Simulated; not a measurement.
## The gap of Sr2Nb2O7 (Cmc2_1): a ladder of methods and an error budget

The study climbs from cheap functionals to G0W0 on Sr2Nb2O7 (Cmc2_1) and then asks what each convergence step is worth.

Main program and level: unnamed code; density functionals, hybrids, G0W0, plane waves, PAW.

### Step 1. Starting point

Symmetry: Cmc2_1, No. 36, orthorhombic system. The conventional cell has a = 3.933 Å, b = 26.726 Å, c = 5.683 Å, α = 90.00°, β = 90.00°, γ = 90.00°. Sr has 12 O at 2.54 to 2.98 Å nearest. Sr has 7 O at 2.44 to 3.03 Å nearest. Nb has 6 O at 1.83 to 2.23 Å nearest. Nearest to Nb lie 6 O at 1.84 to 2.19 Å. O has 2 Nb at 1.95 to 2.07 Å and 2 Sr at 2.54 Å nearest. Nearest to O lie 1 Nb at 1.83 Å and 3 Sr at 2.51 to 2.65 Å. Farther neighbours and most contacts between anions are not listed.

Geometry: measured cell, ions relaxed with LDA. The runs that relaxed it are not among those shown. The default PAW set here is soft_2. Its files were made with PBE.

### Step 2. LDA bands

Levels along a band path, at the cheap level, show where the edges lie and whether the meshes to come will hold them.

This step: DFT, LDA, plane waves, PAW.

Contents of input.yaml:

```yaml
crystal:
  lattice:
    - [1.9665, -13.363, 0.0]
    - [1.9665, 13.363, 0.0]
    - [0.0, 0.0, 5.683]
  atoms:
    - { symbol: Sr, position: [0.5521877735, 0.4478122265, 0.5350979701] }
    - { symbol: Sr, position: [0.4478122265, 0.5521877735, 0.0350979701] }
    - { symbol: Sr, position: [0.2884570159, 0.7115429841, 0.4875494494] }
    - { symbol: Sr, position: [0.7115429841, 0.2884570159, 0.9875494494] }
    - { symbol: Nb, position: [0.1606484813, 0.8393515187, 0.5150898079] }
    - { symbol: Nb, position: [0.8393515187, 0.1606484813, 0.0150898079] }
    - { symbol: Nb, position: [0.9434264842, 0.0565735158, 0.5349215033] }
    - { symbol: Nb, position: [0.0565735158, 0.9434264842, 0.0349215033] }
    - { symbol: O, position: [0.0935471133, 0.9064528867, 0.3315407553] }
    - { symbol: O, position: [0.9064528867, 0.0935471133, 0.8315407553] }
    - { symbol: O, position: [0.2020724294, 0.7979275706, 0.2582045411] }
    - { symbol: O, position: [0.7979275706, 0.2020724294, 0.7582045411] }
    - { symbol: O, position: [0.5473132226, 0.4526867774, 0.0581390819] }
    - { symbol: O, position: [0.4526867774, 0.5473132226, 0.5581390819] }
    - { symbol: O, position: [0.9940311537, 0.0059688463, 0.2826369759] }
    - { symbol: O, position: [0.0059688463, 0.9940311537, 0.7826369759] }
    - { symbol: O, position: [0.8925161746, 0.1074838254, 0.3171551388] }
    - { symbol: O, position: [0.1074838254, 0.8925161746, 0.8171551388] }
    - { symbol: O, position: [0.3501854685, 0.6498145315, 0.0412420124] }
    - { symbol: O, position: [0.6498145315, 0.3501854685, 0.5412420124] }
    - { symbol: O, position: [0.7875113644, 0.2124886356, 0.234822764] }
    - { symbol: O, position: [0.2124886356, 0.7875113644, 0.734822764] }
kpoints:
  mp_grid: { grid: [6, 6, 4] }
  band_path:
    path:
      - [[0.0, 0.0, 0.0], [-0.5, 0.5, 0.0], [-0.25541402, 0.74458598, 0.0]]
      - [[0.25541402, 0.25541402, 0.0], [0.0, 0.0, 0.0], [0.0, 0.0, 0.5], [0.25541402, 0.25541402, 0.5]]
      - [[-0.25541402, 0.74458598, 0.5], [-0.5, 0.5, 0.5], [-0.5, 0.5, 0.0]]
      - [[0.0, 0.0, 0.0], [0.0, 0.5, 0.0], [0.0, 0.5, 0.5], [0.0, 0.0, 0.5], [-0.5, 0.5, 0.5]]
    npoints: 10
hamiltonian:
  xc: lda
scf:
  occupations: { method: fermi_dirac, width: 0.02 }
  n_extra_bands: 11
output:
  eigenvalues: true
```

Launch:

```console
dft run input.yaml --threads 24 --pin off --max-ram 82944MiB --backend cuda --events-out ev --progress --plain --runs-dir out --devices 1 --max-vram 78GiB
```

Numbers of over 12 decimals in the logs are rounded to 6 here.

What it wrote:

```text
basis.fft_grid_basis auto: the FFT boxes are laid along the combinations [[1, 1, 0], [0, 1, 0], [0, 0, 1]] of the cell's own vectors, 3.933, 13.507 and 5.683 Å long. The dense box has 27×96×40 points. Along the cell's own vectors, as sized, it would have 96×96×40, 3.56 times as many. Of the 4 symmetry operations that the crystal satisfies within crystal.symmetry.tolerance (time reversal apart; of a slab, those that k [...]
scf.n_extra_bands = 11 over 88 filled bands (N_el = 176.0): the run solves 99 bands
GPUs: using 1 of 1 available (devices: 1).
Engine: dft, aarch64-unknown-linux-gnu
Pseudopotentials: kind: paw
Pseudopotential: Sr, paw, valence charge 10, recommended cutoff 420 eV (normal), Sr.paw
Pseudopotential: Nb, paw, valence charge 13, recommended cutoff 420 eV (normal), Nb.paw
Pseudopotential: O, paw, valence charge 6, recommended cutoff 420 eV (normal), O.paw
Functional definition: SPW92
  exchange = slater_x
  correlation = pw_c
concurrent solve slots: 20 of 24 are kept, ahead of what memory takes: no pass of the eigensolver takes more rounds on 20
device memory: the entry about to start is reckoned to put 19.0 GiB on a device that reports 182.5 GiB free (of which the cap on the GPU budget leaves the run 78.0 GiB)
GPU FFT provider: cuFFT
GPU libraries: cuBLAS 13.8.1, cuFFT 12.4.0, cuSOLVER 12.3.2
GPU matrix products: emulated (plane waves: as basis.precision tells), large ones in fixed point in workspaces of 1.00 GiB
Crystal: 22 atoms, lattice volume = 298.680 Å³
Basis set: ecut = 420 eV, 5889 PW (Γ), FFT grids on a1+a2, a2, a3
Bands: 99, of which v1, the nominal top of the filled ones, is band 88 counted from 1 (87 counted from 0)
Symmetry: 4 space group operations
Space group: Cmc21 (ITA 36), of the structure as read, at distance tolerance 6.7e-5 Å
k-points: 39 of 144 (time reversal used)
Non-local potential: Sr, projectors of the file, l = 0: 3, l = 1: 2, l = 2: 2
Non-local potential: Nb, projectors of the file, l = 0: 3, l = 1: 2, l = 2: 2, l = 3: 1
Non-local potential: O, projectors of the file, l = 0: 2, l = 1: 2, l = 2: 1
PAW form: soft (Blöchl's): semilocal exchange-correlation on the pseudo side does not see the compensation charge
PAW frozen core: Sr, regenerated for the run's functional, and the local potential with it (the file was generated under x = pbe(κ = 0.804, μ = 0.219515), c = pbe(β = 0.066725))
PAW frozen core: Nb, regenerated for the run's functional, and the local potential with it (the file was generated under x = pbe(κ = 0.804, μ = 0.219515), c = pbe(β = 0.066725))
PAW frozen core: O, regenerated for the run's functional, and the local potential with it (the file was generated under x = pbe(κ = 0.804, μ = 0.219515), c = pbe(β = 0.066725))
PAW one-centre angular grid: Sr, 110 points (default); XC on 64 Gauss nodes
PAW one-centre angular grid: Nb, 590 points (default); XC on 64 Gauss nodes
PAW one-centre angular grid: O, 110 points (default); XC on 64 Gauss nodes
Initial density: superposition of atomic densities (neutral atoms: chi_scale 0, normalization atom), corrected by the library's trained network
Initial wavefunctions: pseudopotential atomic-orbital guess
GPU buffer pool allocated for 103680 grid points (all kernels)
GPU transforms: local potential and band sums: pruned to the plane-wave sphere, on 27×96×40
Functional: x = slater, c = lda
SCF iter   1: F=—  HF=-39353.021132 eV  |F-HF|=—  |Δ(HF+E_count)|=         —  Δρ=1.82e-2  dr2=1.03e0  ethr=1.77e-3  ⟨swp⟩=7.7  Hψ=18181  notcnv=0
preconditioner: auto → Resta (q_TF=auto, 2.498 Å⁻¹)  ε∞=5.9  [insulator: Δε(μ)=2.430 eV  Ē_g=11.299 eV  σ=0.020 eV  W_gap=1.00  n_scr=78 (ndim 8)  ℏωp=25.1 eV  f_vac=0.063  D(μ)=0.00/eV (n_scr^D=0)  ε∞_Penn≈5.9]
SCF iter   2: F=—  HF=-39352.834836 eV  |F-HF|=—  |Δ(HF+E_count)|=   1.86e-1  Δρ=7.13e-3  dr2=1.21e-1  ethr=5.85e-4  ⟨swp⟩=2.7  Hψ=6947  notcnv=0  defer=206
SCF iter   3: F=—  HF=-39352.810444 eV  |F-HF|=—  |Δ(HF+E_count)|=   2.44e-2  Δρ=2.61e-3  dr2=2.11e-2  ethr=6.85e-5  ⟨swp⟩=2.0  Hψ=5911  notcnv=0  defer=206
SCF iter   4: F=—  HF=-39352.805170 eV  |F-HF|=—  |Δ(HF+E_count)|=   5.27e-3  Δρ=1.36e-3  dr2=5.09e-3  ethr=1.20e-5  ⟨swp⟩=2.8  Hψ=5600  notcnv=0  defer=206
SCF iter   5: F=—  HF=-39352.803877 eV  |F-HF|=—  |Δ(HF+E_count)|=   1.29e-3  Δρ=2.95e-4  dr2=3.70e-4  ethr=2.89e-6  ⟨swp⟩=2.0  Hψ=6101  notcnv=0  defer=206
SCF iter   6: F=—  HF=-39352.804667 eV  |F-HF|=—  |Δ(HF+E_count)|=   7.90e-4  Δρ=1.30e-4  dr2=7.36e-5  ethr=2.10e-7  ⟨swp⟩=2.0  Hψ=5311  notcnv=0  defer=206
SCF iter   7: F=—  HF=-39352.804740 eV  |F-HF|=—  |Δ(HF+E_count)|=   7.28e-5  Δρ=6.98e-5  dr2=1.78e-5  ethr=4.18e-8  ⟨swp⟩=2.0  Hψ=6238  notcnv=0  defer=206
SCF iter   8: F=—  HF=-39352.804738 eV  |F-HF|=—  |Δ(HF+E_count)|=   1.76e-6  Δρ=3.32e-5  dr2=4.02e-6  ethr=1.01e-8  ⟨swp⟩=2.0  Hψ=6141  notcnv=0  defer=206
SCF iter   9: F=—  HF=-39352.804738 eV  |F-HF|=—  |Δ(HF+E_count)|=   1.97e-7  Δρ=1.08e-5  dr2=4.44e-7  ethr=2.29e-9  ⟨swp⟩=2.0  Hψ=5493  notcnv=0  defer=206
SCF iter  10: F=—  HF=-39352.804738 eV  |F-HF|=—  |Δ(HF+E_count)|=   3.52e-8  Δρ=8.52e-6  dr2=2.30e-7  ethr=5.68e-11  ⟨swp⟩=9.6  Hψ=14273  notcnv=0
SCF iter  11: F=-39352.804738 eV  HF=-39352.804738 eV  |F-HF|=7.20e-9  |Δ(HF+E_count)|=   2.37e-8  Δρ=1.97e-6  dr2=1.50e-8  ethr=5.68e-11  ⟨swp⟩=1.0  Hψ=10103  notcnv=0
SCF 1 converged in 11 iterations: F = -39352.804738 eV  dr2 = 1.50e-8
[...]
concurrent solve slots: 23 of 24 are kept, ahead of what memory takes: no pass of the eigensolver takes more rounds on 23
device memory: the entry about to start is reckoned to put 16.5 GiB on a device that reports 180.7 GiB free (of which the cap on the GPU budget leaves the run 78.0 GiB)
NSCF: frozen V_eff on 114 k-points
SCF converged after 11 iterations
Free energy (F): -39352.804738 eV
Harris-Foulkes:  -39352.804738 eV  (|F-HF|=7.20e-9)
Internal energy: -39352.804738 eV  (E = F + TS)
E sigma→0 (E₀):  -39352.804738 eV
Fermi energy:    9.477628 eV
--- Per-component energies (eV) ---
  E_band       = -961.134717
  E_kinetic    = 5013.518504
  E_local      = -12214.348889  (includes V_loc(G=0)·N_el)
  E_nonlocal   = 1998.498856
  E_hartree    = 4089.835659
  E_xc         = -2407.409561
  E_vxc        = -2813.723368  (∫ρ·V_xc dr)
  E_paw        = -24302.133421  (= ΣΔE_a)
  E_vpaw       = -1124.788289  (= ΣTr[D̂ρ^β])
  E_aug_tail   = 0.034935  (compensation charges beyond the density's cutoff)
  E_ewald      = -11535.037041
  E_core_change = 4.236220  (= ΣΔE_core)
  E_smearing   = -0.000000  (= −TS)
  E_closure    = 0.000000  (closes the sum)
  Σ components = -39352.804738   (vs F -39352.804738, Δ=0.00e0)
--- Band table (eV; the first three rows and the last of 39) ---
  k-point 0: bands = [... 84 lower, 7.5724, 7.6603, 7.7485, 8.0384, 10.7856, 11.0619, 11.4682, 11.6035, ... 7 higher]
  k-point 1: bands = [... 84 lower, 7.4551, 7.4657, 7.7158, 7.9248, 10.9612, 11.0729, 11.5708, 11.8550, ... 7 higher]
  k-point 2: bands = [... 84 lower, 7.4395, 7.4395, 7.6876, 7.6876, 11.0766, 11.0766, 11.7784, 11.7784, ... 7 higher]
  k-point 38: bands = [... 84 lower, 7.4171, 7.4171, 7.6003, 7.6003, 11.0959, 11.0959, 11.7053, 11.7053, ... 7 higher]
```

The job ended after 3.1 s (1 × NVIDIA GB200 (shared by 2 runs) with 24 threads of Arm Neoverse V2, shared host; peak memory 1.1 GiB; 35 s of CPU time).

The column dr2 measures how far the density is from self-consistency, as an energy; F and HF (Harris–Foulkes) agree once it is small.

Numbers from this step:

```
filled bands         : 88
gap                  : 2.652 eV
valence top at       : S
conduction bottom at : Γ
least direct gap     : 2.747 eV
```

The gap is indirect, with the least direct gap 0.09 eV higher.

Electronic bands along the path, in eV, zero at the top of the highest nominally filled band:

```csv
point,band 85,band 86,band 87,band 88,band 89,band 90,band 91,band 92
Γ,-0.56,-0.47,-0.38,-0.09,2.65,2.93,3.34,3.47
halfway,-0.57,-0.51,-0.34,-0.10,2.69,2.92,3.36,3.38
Y,-0.56,-0.54,-0.30,-0.11,2.73,2.90,3.32,3.39
halfway,-0.49,-0.48,-0.39,-0.07,3.45,3.46,3.67,3.79
C0,-0.17,-0.07,-0.04,-0.01,3.54,4.20,4.50,4.54
jump to Σ0,-0.17,-0.07,-0.04,-0.01,3.54,4.20,4.50,4.54
halfway,-0.54,-0.49,-0.46,-0.05,3.38,3.51,3.71,3.88
Γ,-0.56,-0.47,-0.38,-0.09,2.65,2.93,3.34,3.47
halfway,-0.68,-0.67,-0.42,-0.21,2.83,2.94,3.44,3.72
Z,-0.69,-0.69,-0.45,-0.45,2.94,2.94,3.65,3.65
halfway,-0.60,-0.60,-0.37,-0.37,3.63,3.63,3.94,3.94
A0,-0.26,-0.26,-0.10,-0.10,4.31,4.31,4.61,4.61
jump to E0,-0.26,-0.26,-0.10,-0.10,4.31,4.31,4.61,4.61
halfway,-0.60,-0.60,-0.41,-0.41,3.58,3.58,3.87,3.87
T,-0.72,-0.72,-0.53,-0.53,2.96,2.96,3.57,3.57
halfway,-0.66,-0.63,-0.39,-0.26,2.84,2.88,3.57,3.71
Y,-0.56,-0.54,-0.30,-0.11,2.73,2.90,3.32,3.39
jump to Γ,-0.56,-0.47,-0.38,-0.09,2.65,2.93,3.34,3.47
halfway,-0.53,-0.48,-0.47,-0.05,3.38,3.49,3.68,3.85
S,-0.18,-0.06,-0.06,0.00,3.54,4.21,4.50,4.55
halfway,-0.29,-0.19,-0.09,-0.02,3.88,4.31,4.56,4.56
R,-0.26,-0.26,-0.10,-0.10,4.31,4.31,4.61,4.61
halfway,-0.60,-0.60,-0.38,-0.38,3.60,3.60,3.91,3.91
Z,-0.69,-0.69,-0.45,-0.45,2.94,2.94,3.65,3.65
halfway,-0.70,-0.70,-0.48,-0.48,2.95,2.95,3.61,3.61
T,-0.72,-0.72,-0.53,-0.53,2.96,2.96,3.57,3.57
```

### Step 3. LDA+SOC

The many-body steps leave out spin-orbit coupling, so its effect is taken from a two-component run, with twice the bands.

This step: DFT, LDA with spin-orbit coupling, plane waves, PAW.

input.yaml, as its differences from that of step 2:

```diff
@@ -32,7 +32,12 @@
     path:
-      - [[0.0, 0.0, 0.0], [-0.5, 0.5, 0.0], [-0.25541402, 0.74458598, 0.0]]
-      - [[0.25541402, 0.25541402, 0.0], [0.0, 0.0, 0.0], [0.0, 0.0, 0.5], [0.25541402, 0.25541402, 0.5]]
-      - [[-0.25541402, 0.74458598, 0.5], [-0.5, 0.5, 0.5], [-0.5, 0.5, 0.0]]
-      - [[0.0, 0.0, 0.0], [0.0, 0.5, 0.0], [0.0, 0.5, 0.5], [0.0, 0.0, 0.5], [-0.5, 0.5, 0.5]]
-    npoints: 10
+      - [0.0, 0.0, 0.0]
+      - [-0.5, 0.5, 0.0]
+      - [-0.25541402, 0.74458598, 0.0]
+      - [0.25541402, 0.25541402, 0.0]
+      - [0.0, 0.0, 0.5]
+      - [0.25541402, 0.25541402, 0.5]
+      - [-0.25541402, 0.74458598, 0.5]
+      - [-0.5, 0.5, 0.5]
+      - [0.0, 0.5, 0.0]
+    npoints: 1
 hamiltonian:
@@ -40,4 +45,7 @@
 scf:
-  occupations: { method: fermi_dirac, width: 0.02 }
-  n_extra_bands: 11
+  occupations: { method: fixed }
+  n_extra_bands: 22
+magnetization:
+  noncollinear: true
+  spin_orbit: true
 output:
```

What it wrote:

```text
[...]
GPUs: using 1 of 1 available (devices: 1).
[...]
non-collinear run that drives no moment, with spin-orbit: no starting moment large enough to seed its density (crystal.atoms[].spin), no starting occupations that ask for one, no magnetisation constraint and no magnetic field, so the semilocal B_xc is pinned to zero
[...]
Crystal: 22 atoms, lattice volume = 298.680 Å³
Basis set: ecut = 420 eV, 5889 PW (Γ), FFT grids on a1+a2, a2, a3
[...]
Projection manifold: j_resolved (fully-relativistic pseudo-atomic orbitals)
[...]
SCF iter   1: F=—  HF=-39368.001634 eV  |F-HF|=—  |Δ(HF+E_count)|=         —  Δρ=7.23e-2  dr2=2.86e1  dr2_m=0.00e0 (ungated)  ethr=3.10e-3  |M|=0.00e0 ∫|m|=0.00e0 μB  |m|>n=0.0e0 m-floor=0.0e0 τ_xc=0.0e0  β_m=0.30  ⟨swp⟩=7.2  Hψ=36810  notcnv=0  defer=691
[...]
SCF 1 converged in 13 iterations: F = -39359.045403 eV  dr2 = 1.78e-8
[...]
SCF converged after 13 iterations
[...]
```

Elapsed: 5.6 s, on 1 × NVIDIA GB200 (shared by 2 runs) with 24 threads; peak memory 1.7 GiB.

Numbers from this step:

```
gap                  : 2.650 eV
valence top at       : k = (0.000, 0.500, 0.000)
conduction bottom at : Γ
least direct gap     : 2.746 eV
```

The gap is that of LDA.

### Step 4. HSE06

The screened hybrid is the usual rung above semilocal functionals: a quarter of exact exchange, cut off beyond a few ångström.

This step: DFT, HSE06, plane waves, PAW.

input.yaml, as its differences from that of step 3:

```diff
@@ -29,3 +29,3 @@
 kpoints:
-  mp_grid: { grid: [6, 6, 4] }
+  mp_grid: { grid: [4, 4, 4] }
   band_path:
@@ -43,9 +43,6 @@
 hamiltonian:
-  xc: lda
+  xc: hse06
 scf:
   occupations: { method: fixed }
-  n_extra_bands: 22
-magnetization:
-  noncollinear: true
-  spin_orbit: true
+  n_extra_bands: 11
 output:
```

What it wrote:

```text
[...]
GPUs: using 1 of 1 available (devices: 1).
[...]
davidson cushion auto → on  (no smearing: the cushion is to keep the highest requested band from converging to the state above it; pin scf.eigensolver.cushion to override)
[...]
Crystal: 22 atoms, lattice volume = 298.680 Å³
Basis set: ecut = 420 eV, 5889 PW (Γ), FFT grids on a1+a2, a2, a3
Bands: 99, of which v1, the nominal top of the filled ones, is band 88 counted from 1 (87 counted from 0)
[...]
hybrid outer 1: dexx = +1.057e-1 eV, tail = 1.81e-4 eV
[...]
SCF 3 converged in 5 iterations: F = -40376.102304 eV  dr2 = 6.29e-8
hybrid outer 2: dexx = +4.532e-6 eV, tail = 1.76e-7 eV, Δε = 2.78e-3 eV (about 9.41e-5 eV left of the loop's levels)
[...]
Frozen-core exchange: fock
[...]
Internal energy: -40376.102305 eV  (E = F + TS)
E sigma→0 (E₀):  -40376.102305 eV
Fermi energy:    7.426969 eV
[...]
--- Band table (eV; the first three rows and the last of 21) ---
[...]
```

Elapsed: 37 s, on 1 × NVIDIA GB200 (shared by 2 runs) with 24 threads; peak memory 3.5 GiB.

This step gave:

```
gap                  : 4.114 eV
valence top at       : k = (0.000, 0.500, 0.000)
conduction bottom at : Γ
least direct gap     : 4.216 eV
```

The gap stands +1.46 eV against LDA.

### Step 5. PBE0

PBE0 differs from HSE06 by long-range exchange, so the pair shows what that tail is worth.

This step: DFT, PBE0, plane waves, PAW.

input.yaml, as its differences from that of step 4:

```diff
@@ -43,3 +43,3 @@
 hamiltonian:
-  xc: hse06
+  xc: pbe0
 scf:
```

What it wrote:

```text
[...]
GPUs: using 1 of 1 available (devices: 1).
[...]
Crystal: 22 atoms, lattice volume = 298.680 Å³
Basis set: ecut = 420 eV, 5889 PW (Γ), FFT grids on a1+a2, a2, a3
Bands: 99, of which v1, the nominal top of the filled ones, is band 88 counted from 1 (87 counted from 0)
Symmetry: 4 space group operations
[...]
k-points: 21 of 64 (time reversal used)
[...]
SCF iter   4: F=-40359.849587 eV  HF=-40359.849564 eV  |F-HF|=2.30e-5  |Δ(HF+E_count)|=   6.80e-4  Δρ=5.41e-4  dr2=5.57e-4  ethr=3.73e-6  ⟨swp⟩=3.0  Hψ=5213  notcnv=0
[...]
hybrid outer 1: dexx = +1.417e-1 eV, tail = 1.95e-4 eV
[...]
SCF 3 converged in 5 iterations: F = -40375.272687 eV  dr2 = 4.09e-8
[...]
Internal energy: -40375.272687 eV  (E = F + TS)
E sigma→0 (E₀):  -40375.272687 eV
Fermi energy:    7.031453 eV
[...]
--- Band table (eV; the first three rows and the last of 21) ---
[...]
```

It took 36 s on 1 × NVIDIA GB200 (shared by 2 runs) with 24 threads; peak memory 3.6 GiB.

Numbers from this step:

```yaml
gap: 4.871 eV
valence_top_at: k = (0.000, 0.500, 0.000)
conduction_bottom_at: Γ
least_direct_gap: 4.974 eV
```

The gap stands +2.22 eV against LDA.

[end of part 1 of 3]

[Paths, hosts, dates, memory and timing lines, banners, echoed tables and standing remarks are left out of the program output.]

[Logs are printed without paths, hosts, clocks, repeated set-up lines and the standing remarks that a program may print on its own settings, such as how far it seeks lower states.]

[Runs of the session that timed out or met a known fault of the program may be left out.]

[Cells called generated may have been cut or substituted from an entry of the Crystallography Open Database or the Materials Project.]

[Hosts, paths, dates, database ids (printed as entryN), source tags and the programs' standing remarks are cut or masked in the printed files.]
